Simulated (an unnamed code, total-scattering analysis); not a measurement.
# A molecular-dynamics model of MgCl2 and its diffraction

Aim: the structure of MgCl2 at 1050 K, and the X-ray and neutron patterns it would give.

Method: ab initio molecular dynamics with the unnamed code (PBE, plane waves, PAW set soft_1, Langevin thermostat, no spin, fixed volume). Composition: Mg 33.3, Cl 66.7 atom %; 123 atoms. The average runs over 3.9 ps of 123 atoms, so shells between rare elements are rough. Mean temperature 1031 K, largest m.s.d. 3.60 Å², energy drift -8 meV an atom (last third less first, no steady trend), Langevin friction 10 ps⁻¹; the first quarter of the run is discarded. Preparation: a classical melt of SiO2 with the elements renamed and the cell rescaled, then 2.4 ps at 1560 K with a cheaper basis and a friction of 10 ps⁻¹ (mean temperature of the first stage 1586 K), too short to forget the start in full.

**What is measured.** Cl–Mg distance: 2.42 ± 0.03 Å at 998 K. Earlier neutron scattering experiment on molten MgCl2 (ref. 16), quoted to validate the simulated Mg-Cl peak distance (neutron diffraction; “ab initio informed inelastic neutron scattering for time-resolved local   dynamics in molten MgCl2”, 2023, arxiv:2311.13537). Cl around Mg: 4.3±0.3 at 998 K. Earlier neutron scattering experiment on molten MgCl2 at about 998 K (ref. 16), quoted for comparison with simulated coordination numbers (neutron diffraction; “ab initio informed inelastic neutron scattering for time-resolved local   dynamics in molten MgCl2”, 2023, arxiv:2311.13537).

## The run

The step of 2.5 fs has to resolve the fastest vibration, that of the lightest atoms and stiffest bonds. The volume is fixed, since the run is too short for a cell to find its own; the mean pressure then hints how far the functional is from its own density, with errors up to a few GPa from cell size, k-points and loose SCF steps (the program warns of the last). One k-point, Γ, is the usual economy for a cell of this size. Smeared occupations keep the forces smooth should levels come near the Fermi energy. A Langevin thermostat samples the right structure once equilibrated, but its friction lowers diffusion.

The input, input.yaml:

```yaml
crystal:
  lattice:
    - [15.7154, 0.0, 0.0]
    - [0.0, 15.7154, 0.0]
    - [0.0, 0.0, 15.7154]
  atoms:
    - { symbol: Mg, position: [0.90968, 0.32402, 0.963] }
    - { symbol: Mg, position: [0.4335, 0.82596, 0.81878] }
    - { symbol: Mg, position: [0.59033, 0.98132, 0.78909] }
    - { symbol: Mg, position: [0.17533, 0.80556, 0.7211] }
[... 117 atom lines left out ...]
    - { symbol: Cl, position: [0.78918, 0.76721, 0.46776] }
    - { symbol: Cl, position: [0.64873, 0.5804, 0.35742] }
kpoints:
  mp_grid: { grid: [1, 1, 1] }
scf:
  occupations: { method: fermi_dirac, width: 0.0905 }
hamiltonian:
  xc: pbe
  pseudopotentials: { kind: paw, paw: { folder: soft_1 } }
output:
  forces: true
  stress: true
md:
  timestep: 2.5
  n_steps: 2049
  ensemble: nvt_langevin
  temperature: 1050.0
  initial_velocities: maxwell_boltzmann
  seed: 7
```

```console
$ dft run input.yaml --threads 16 --pin off --max-ram 32768MiB --backend cuda --events-out ev --progress --plain --runs-dir out --max-vram 78GiB
```

```text
Warning: md: disabling space-group detection — thermal motion breaks the input geometry's symmetry, so no spatial operation reduces the k-mesh or symmetrises the density; time reversal is kept, so that k and −k are [...]
Warning: output.stress: scf.convergence.dr2_threshold = 1e-7 eV (the SCF's general default) is looser than the 1.08e-8 eV advised for a printed stress (1e-10 eV for each atom of the cell: 123, of which 108 are counted). [...]
Engine: dft, aarch64-unknown-linux-gnu
Pseudopotential: Mg, paw, valence charge 10, recommended cutoff 420 eV (normal), soft_1/Mg.paw
Pseudopotential: Cl, paw, valence charge 7, recommended cutoff 420 eV (normal), soft_1/Cl.paw
Functional definition: PBE
Crystal: 123 atoms, lattice volume = 3881.292 Å³
Basis set: ecut = 420 eV, 75925 PW (Γ), exchange–correlation on 216×216×216 points (8 copies of the dense FFT grid, shifted against one another)
Bands: 615, of which v1, the nominal top of the filled ones, is band 492 counted from 1 (491 counted from 0)
k-points: 1
[... other set-up lines, SCF lines and steps between those shown are left out ...]
md step     0: t =     0.00 fs  T =  1041.5 K  F+E_penalty+E_count = -167580.37088254 eV  E_kin = 16.558206 eV  P_inst = 0.4385 GPa  (10 SCF iters)
md step     1: t =     2.50 fs  T =   995.6 K  F+E_penalty+E_count = -167580.34706020 eV  E_kin = 15.828619 eV  P_inst = 0.3730 GPa  (8 SCF iters)
md step    82: t =   205.00 fs  T =  1042.9 K  F+E_penalty+E_count = -167587.16974421 eV  E_kin = 16.581439 eV  P_inst = 0.6477 GPa  (7 SCF iters)
md step   164: t =   410.00 fs  T =  1095.9 K  F+E_penalty+E_count = -167590.13429095 eV  E_kin = 17.423286 eV  P_inst = 0.9265 GPa  (6 SCF iters)
md step   246: t =   615.00 fs  T =  1232.2 K  F+E_penalty+E_count = -167589.82761520 eV  E_kin = 19.590343 eV  P_inst = 0.3598 GPa  (6 SCF iters)
md step   328: t =   820.00 fs  T =   972.6 K  F+E_penalty+E_count = -167588.77878810 eV  E_kin = 15.463848 eV  P_inst = 0.7737 GPa  (6 SCF iters)
md step   410: t =  1025.00 fs  T =  1103.3 K  F+E_penalty+E_count = -167592.40773920 eV  E_kin = 17.542058 eV  P_inst = 0.6363 GPa  (8 SCF iters)
md step   492: t =  1230.00 fs  T =  1004.3 K  F+E_penalty+E_count = -167588.46616600 eV  E_kin = 15.967845 eV  P_inst = 0.1413 GPa  (6 SCF iters)
md step   656: t =  1640.00 fs  T =   972.6 K  F+E_penalty+E_count = -167592.19936613 eV  E_kin = 15.463854 eV  P_inst = 0.7620 GPa  (6 SCF iters)
md step   820: t =  2050.00 fs  T =  1035.9 K  F+E_penalty+E_count = -167592.18705099 eV  E_kin = 16.469702 eV  P_inst = 0.6685 GPa  (8 SCF iters)
md step   984: t =  2460.00 fs  T =   970.9 K  F+E_penalty+E_count = -167593.48963216 eV  E_kin = 15.436463 eV  P_inst = 0.3366 GPa  (6 SCF iters)
md step  1148: t =  2870.00 fs  T =   995.0 K  F+E_penalty+E_count = -167590.92908592 eV  E_kin = 15.819966 eV  P_inst = 0.9045 GPa  (6 SCF iters)
md step  1312: t =  3280.00 fs  T =  1123.4 K  F+E_penalty+E_count = -167591.64880050 eV  E_kin = 17.861127 eV  P_inst = 0.0753 GPa  (6 SCF iters)
md step  1476: t =  3690.00 fs  T =   992.1 K  F+E_penalty+E_count = -167592.28376226 eV  E_kin = 15.773540 eV  P_inst = 0.4154 GPa  (6 SCF iters)
md step  1640: t =  4100.00 fs  T =  1088.3 K  F+E_penalty+E_count = -167594.15179342 eV  E_kin = 17.302359 eV  P_inst = 0.9871 GPa  (8 SCF iters)
md step  1804: t =  4510.00 fs  T =  1033.8 K  F+E_penalty+E_count = -167593.58805002 eV  E_kin = 16.436625 eV  P_inst = 0.7960 GPa  (6 SCF iters)
md step  1968: t =  4920.00 fs  T =  1020.7 K  F+E_penalty+E_count = -167593.68477105 eV  E_kin = 16.227309 eV  P_inst = 0.6134 GPa  (6 SCF iters)
[... the rest of the log is left out; where it ends short of n_steps, the time limit stopped the run ...]
```

It took 22 min on 1 × NVIDIA GB200 with 16 threads of Arm Neoverse V2 (shared host), peak memory 1.6 GiB.

## Analysis

S(Q) is the Faber–Ziman total, Σ ci cj fi fj (Sij − 1)/⟨f⟩² + 1. Below 4 Å⁻¹ the partials are summed on the cell's own reciprocal vectors (from 0.40 Å⁻¹) and folded with a Gaussian of σ = 0.09 Å⁻¹; above it they are transforms of g(r) out to 10.7 Å, tapered over the last 40 %. The fold lowers sharp peaks, and with so few vectors their positions are good to about 0.1 Å⁻¹. X-rays take neutral-atom form factors, neutrons coherent lengths (Mg 5.375, Cl 9.5792 fm). G(r) = 4πrρ₀[g(r) − 1] carries the resolution of a Lorch-windowed transform up to 20 Å⁻¹. The patterns are simulated, not measured. The cell is small: beyond half the box only the part of each shell inside it is counted, and low-Q values rest on few vectors. It is averaged over 129 frames.

| T (K) | state | density (g/cm³) | first clear X-ray maximum (Å⁻¹) | its height (X-ray) | first clear neutron maximum (Å⁻¹) | its height (neutron) | Mg–Cl (Å) | Cl around Mg | Cl–Cl (Å) | held | D over the elements, rough (10⁻⁹ m²/s) |
| --- | --- | --- | --- | --- | --- | --- | --- | --- | --- | --- | --- |
| 1050 | liquid | 1.670 | 2.02 | 1.26 | 2.01 | 1.42 | 2.36 | 4.53 | 3.55 | volume, 0.6 GPa mean | - |

X-ray S(Q):

```csv
Q (Å⁻¹),1050 K
0.8,0.33
1.1,0.42
1.4,0.45
1.7,0.62
2.0,1.25
2.3,0.97
2.6,0.87
2.9,0.97
3.2,1.14
3.5,1.27
3.8,1.15
4.1,0.93
4.4,0.81
4.7,0.81
5.0,0.91
5.3,1.03
5.6,1.12
5.9,1.13
6.2,1.06
6.5,0.99
6.8,0.94
7.1,0.93
7.4,0.95
7.7,0.99
8.0,1.02
8.3,1.04
8.6,1.03
8.9,1.02
```

At 1050 K the maxima of S(Q), Q in Å⁻¹ (height), are X-ray: 2.02 (1.26), 3.50 (1.27), 5.78 (1.14); neutron: 2.01 (1.42), 3.56 (1.25), 5.78 (1.13). Its shells:

```
 pair  first peak (Å)  g there  first minimum (Å)  g there                    neighbours  X-ray weight (f = Z)  neutron weight
Mg–Cl            2.36      6.8               3.40     0.28  4.5 Cl per Mg, 2.3 Mg per Cl                  0.39            0.34
Cl–Cl            3.55      2.2               5.16     0.63                          11.7                  0.55            0.61
Mg–Mg            4.43      1.6               5.16     0.68                           5.2                  0.07            0.05
```

Bonded neighbours (only these pairs count: cutoffs Mg–Cl 3.4 Å): Mg: 3 0.5 %, 4 51 %, 5 42 %, 6 6.0 %; Cl: 2 74 %, 3 24 %, 4 1.7 %. For Mg–Cl g doesn't fall to zero at the cutoff, so those shares hang on where it is put. Cl–Mg–Cl peak at 92° and Mg–Cl–Mg peak at 116°. These counts come from 15 frames.

The tapered transform alone would put 1.27 at the X-ray maximum of 3.50 Å⁻¹, where the reciprocal vectors give 1.27; the two routes agree.

**Reading.** The first Mg–Cl shell holds 4.5 Cl at 2.36 Å. The first Cl–Cl shell holds 11.7 Cl at 3.55 Å, with no empty gap behind it, so neighbours come and go. In Bhatia–Thornton form S_CC/(c₁c₂) peaks at 2.00 Å⁻¹ with 2.48, the mark of chemical order: unlike neighbours are preferred. Unlike atoms are nearest: the pair functions peak at 2.36 Å (Mg–Cl) and 3.55 Å (Cl–Cl). The ratio of these peaks, 1.51 (±0.04), compares with 1.73 for a triangle, 1.63 for a tetrahedron and 1.41 for an octahedron, and Mg has 4.5 anions.

| quantity | measured | this run |
| --- | --- | --- |
| Cl–Mg distance (Å) | 2.42 | 2.36 |
| Cl around Mg | 4.3 | 4.5 |

Cl–Mg distance: the run is off by -0.06. Cl around Mg: the run agrees with the measurement (largest miss 0.23, allowed 0.4). Measured coordination numbers hang on where the integral is cut, by half a neighbour or more in dense liquids.

[Logs are printed without paths, hosts, clocks, repeated set-up lines and the standing remarks that a program may print on its own settings, such as how far it seeks lower states.]
